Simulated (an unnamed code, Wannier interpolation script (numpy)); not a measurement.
# PbS: Hall response at cheaper and tighter settings, part 2 of 2

Cheaper and tighter settings are run for PbS. Which results move, and what do they cost?

unnamed code; LDA, plane waves, spinors with spin–orbit coupling; Wannier interpolation.

So far. Step 8 (Self-consistent run, the unnamed code): The run, held to time reversal, converged; its Fermi energy lies at 7.64 eV on this program's zero. Step 8 (Self-consistent run, the unnamed code): Against the run before, the free energy moves by 1.7 meV an atom.

## (9) Overlaps and projections

Level of this step: LDA plane-wave DFT on spinors with spin-orbit coupling, PAW potentials; Wannier functions (unnamed code).

The Wannier step is made anew for this run.

Trial orbitals: Pb 6s, Pb 6p, S 3s and S 3p (16 spinor functions). The windows are counted from the Fermi energy of the run before: outer to 10.9 eV above it, frozen to 2.2 eV.

The input, input.yaml:

```yaml
crystal:
  lattice:
    - [2.1126617058, 1.2197458045, 3.4519162518]
    - [-2.1126617058, 1.2197458045, 3.4519162518]
    - [0.0, -2.4394916091, 3.4519162518]
  atoms:
    - { symbol: Pb, position: [0.98056578, 0.98056578, 0.98056578] }
    - { symbol: S, position: [0.47503555, 0.47503555, 0.47503555] }
kpoints:
  mp_grid: { grid: [8, 8, 8] }
scf:
  occupations: { method: fermi_dirac, width: 0.05 }
  n_extra_bands: 8
  max_iter: 120
hamiltonian:
  xc: lda
magnetization:
  noncollinear: true
  spin_orbit: true
checkpoint:
  read: ck
output:
  wannier:
    kmesh: [5, 5, 5]
    projections:
      - { species: Pb, l: s, shell: 6 }
      - { species: Pb, l: p, shell: 6 }
      - { species: S, l: s, shell: 3 }
      - { species: S, l: p, shell: 3 }
    seedname: w
    disentanglement: { window: [-5.81, 18.5], frozen_window: [-5.81, 9.85] }
```

Run with:

```console
dft run input.yaml --threads 4 --pin off --max-ram 9216MiB --backend cpu --events-out ev --progress --plain --runs-dir out
```

Numbers of over 12 decimals in the logs are rounded to 6 here.

The log of the run:

```text
[...]
Crystal: 2 atoms, lattice volume = 53.372 Å³
Basis set: ecut = 420 eV, 1037 PW (Γ)
Bands: 28, of which v1, the nominal top of the filled ones, is band 20 counted from 1 (19 counted from 0)
Symmetry: 6 space group operations + 6 with time reversal
[...]
k-points: 65 of 512 (time reversal used)
Projection manifold: j_resolved (fully-relativistic pseudo-atomic orbitals)
[...]
k-point 0: bands = [... 16 lower, 5.7539, 5.7539, 5.7565, 5.7565, 11.0066, 11.0066, 13.4726, 13.4726, ... 4 higher]
  k-point 1: bands = [... 16 lower, 5.7869, 5.7870, 5.9859, 6.0068, 10.3930, 10.4523, 12.1979, 12.3040, ... 4 higher]
  k-point 2: bands = [... 16 lower, 5.8776, 5.8776, 6.5325, 6.5738, 9.2932, 9.3334, 10.7077, 10.7844, ... 4 higher]
  k-point 64: bands = [... 16 lower, 6.0572, 6.0572, 7.5053, 7.5053, 7.7685, 7.7685, 9.2695, 9.2695, ... 4 higher]
[key lines of the parts left out:]
SCF converged after 2 iterations
Magnetization: |M| = 0.0000 μB,  M = (+0.0000, +0.0000, +0.0000) μB
Free energy (F): -12509.582176 eV
Fermi energy:    7.639743 eV
```

Wall time 6.5 s (4 threads of Intel Xeon Platinum 8488C (Sapphire Rapids), shared host); peak memory 0.67 GiB.

The run warns that some states missed the solver's threshold; the test on the path below shows whether that reached the model.

The run wrote the overlaps, projections and energies for the next step.

## (10) Sums over the zone

The script again builds its own model from the overlaps and sums it.

The input, berry.in:

```
seed = w
model = projections
fermi_energy = 7.62201
temperature = 300
threads = 4
meshes = 30 30 30  60 60 60  90 90 90
reduce_mesh = true
outer_window = -5.81 16.81
frozen_window = -5.81 10.32
subspace_iterations = 15
spread_steps = 150
start = atomic
broadening = 0.2
plane = -0.5 -0.0 -0.5  1 0 0  0 0 1
plane_points = 61
bands_file = bands.tsv
path = 0 0 0  0.5 0.5 0.5  0.75009432 0.24990568 0.5  0.5 -0.24990568 0.24990568  0.5 -0 -0  0 0 0
check_window = 1.51
```

Run with:

```console
python berry.py berry.in
```

The log of the run:

```text
Wannier interpolation of Berry-phase quantities

 bands 40, functions 16, k-points 125 (5 5 5), neighbours 8
 states in the outer window: 18 to 26; frozen: 10 to 14
 subspace: Omega_I = 23.3640 A^2 after 14 iterations; least singular value of the projections 5.41e-01; spread descent 124 steps; share on the trial orbitals 0.9987
 total spread 28.9709 A^2
   n      centre (A)                     spread (A^2)
   1    0.0000    0.0812   10.8245     2.1373
   2    0.0000    0.0812   10.8245     2.1373
   3    0.0000    0.5396    9.7422     2.1370
   4    0.0000    0.5396    9.7422     2.1370
   5    0.0000    0.0122   10.1452     3.0518
   6    0.0001    0.0122   10.1452     3.0518
[...]
sums are averaged over 12 operations of the point group (6 with time reversal)

 bands on the path within 1.51 eV of the Fermi level: miss against the run's own, r.m.s. 26.4 meV, largest 98 meV (366 levels)
 model ready after 4 s

 anomalous Hall conductivity at the Fermi level (S/cm)
   mesh            T = 0: yz          zx          xy    |  T: yz          zx          xy       seconds   points summed
   30   30   30          0.0         0.0         0.0  |         0.0         0.0         0.0       3.6     27000
   60   60   60          0.0         0.0         0.0  |         0.0         0.0         0.0       3.1     23625
   90   90   90          0.0         0.0         0.0  |         0.0         0.0         0.0       9.4     72500
 mesh 30 30 30: spin Hall z:xy x:yz y:zx     149.1     146.4     152.8; orbital     112.0     116.1     108.5; Nernst   0.000   0.000   0.000
 mesh 60 60 60: spin Hall z:xy x:yz y:zx     150.0     149.0     155.9; orbital     111.6     114.1     107.5; Nernst   0.000   0.000   0.000
 mesh 90 90 90: spin Hall z:xy x:yz y:zx     149.0     147.1     154.8; orbital     112.0     115.7     107.8; Nernst   0.000   0.000   0.000
 largest part removed by the averaging on the shifted mesh 30 30 30 (noise of model and mesh): ahc 10, shc 7, ohc 10

 at the Fermi level, T = 300 K: states below 10.000, density of states 0.009 /eV a cell
[...]
plasma energies xx yy zz (eV):    0.274    0.274    0.275
[...]
spin Hall conductivity ((hbar/e) S/cm); rows current, columns field
   x         2.7        0.0        0.0
             0.0       -2.7      147.1
             0.0     -154.8        0.0
   y         0.0       -2.7     -147.1
            -2.7        0.0        0.0
           154.8        0.0        0.0
   z         0.0      149.0        0.0
          -149.0        0.0        0.0
             0.0        0.0        0.0
 orbital (atom-centred) Hall conductivity ((hbar/e) S/cm); rows current, columns field
   x         4.8        0.0        0.0
             0.0       -4.8      115.7
             0.0     -107.8        0.0
   y         0.0       -4.8     -115.7
            -4.8        0.0        0.0
           107.8        0.0        0.0
   z         0.0      112.0        0.0
          -112.0        0.0        0.0
             0.0        0.0        0.0
 Berry curvature dipole D_ab:   0.0000  -0.0214   0.0000   0.0214   0.0000   0.0000   0.0000   0.0000   0.0000

[...]
curvature map on 61 x 61 points: largest |Omega| x y z (A^2)      164.7      248.9      113.6

 done after 22 s
```

Run time: 22 s. Hardware: 4 threads; peak memory 0.18 GiB; 69 s of CPU time.

The model follows the run's bands within 1.51 eV of the Fermi energy to 26 meV r.m.s. and 98 meV at worst, inside the 50 and 400 meV that were set as limits.

On the meshes from coarse to fine the spin Hall component z:xy at 300 K reads 149, 150 and 149 (hbar/e) S/cm. The last step changes it by under 1 %, so at the Fermi energy the sum has settled for this model.

## (11) Side by side

```
                             run  spin Hall conductivity ((hbar/e) S/cm)  miss along the path near the Fermi energy, r.m.s. (eV)  core-minutes
420 eV, SCF 6×6×6, Wannier 4×4×4                                     194                                                  0.0328           1.8
420 eV, SCF 8×8×8, Wannier 5×5×5                                     149                                                  0.0264           2.3
```

The runs together, line y:zx. Spin Hall conductivity, y:zx against shift of the Fermi energy, zero at the neutral filling; values in (hbar/e) S/cm:

```
shift of the Fermi energy (eV)  420 eV, SCF 6×6×6, Wannier 4×4×4  420 eV, SCF 8×8×8, Wannier 5×5×5
                         -1.50                               294                               274
                         -1.40                               282                               271
                         -1.35                               271                               266
                         -1.25                               255                               254
                         -1.20                               250                               246
                         -1.10                               234                               227
                         -1.00                               215                               208
                         -0.95                               201                               196
                         -0.85                               179                               180
                         -0.75                               208                               192
                         -0.70                               239                               204
                         -0.60                               306                               230
                         -0.55                               331                               243
                         -0.45                               340                               260
                         -0.35                               272                               231
                         -0.30                               239                               205
                         -0.20                               191                               167
                         -0.10                               175                               146
                         -0.05                               193                               145
                          0.00                               209                               155
                          0.05                               200                               167
                          0.10                               177                               162
                          0.20                               144                               139
                          0.30                               121                               131
                          0.35                               110                               125
                          0.45                              89.7                               108
                          0.55                              70.7                              91.4
                          0.60                              61.3                              83.1
                          0.70                              43.5                                68
                          0.75                              36.4                              62.8
                          0.85                              35.8                              64.4
                          0.95                              61.4                              70.4
                          1.00                              76.8                              72.8
                          1.10                              97.3                              78.3
                          1.20                               109                              88.1
                          1.25                               113                              95.2
                          1.35                               121                               114
                          1.40                               121                               127
                          1.50                               123                               152
```

## (12) What came out

* spin Hall conductivity z:xy, 420 eV, SCF 6×6×6, Wannier 4×4×4: 194 (hbar/e) S/cm
* spin Hall conductivity z:xy, 420 eV, SCF 8×8×8, Wannier 5×5×5: 149 (hbar/e) S/cm

Runs whose values don't stand are left out. From the first to the last of the runs compared the spin Hall conductivity goes from 194 to 149 (hbar/e) S/cm, at 1.2 times the cost; the last two still differ by 45, so even the tightest is not shown to be converged. Only the intrinsic part is computed; wherever there are carriers, scattering adds side-jump and skew parts of either sign. The cell comes from a database of computed structures and need not be a phase that has been made.

[Logs and program files are shortened in this print: banners, set-up blocks, solver, clock and traceback lines can be left out without a mark of their own.]

[Logs are printed without paths, hosts, clocks, repeated set-up lines and the standing remarks that a program may print on its own settings, such as how far it seeks lower states.]

[Hosts, paths, dates, database ids (printed as entryN), source tags and the programs' standing remarks are cut or masked in the printed files.]

[Where a cell is said to come from a database of computed structures, the database is the Materials Project.]

[Lattice constants of own cells that a recipe calls measured were typed without a cited source.]
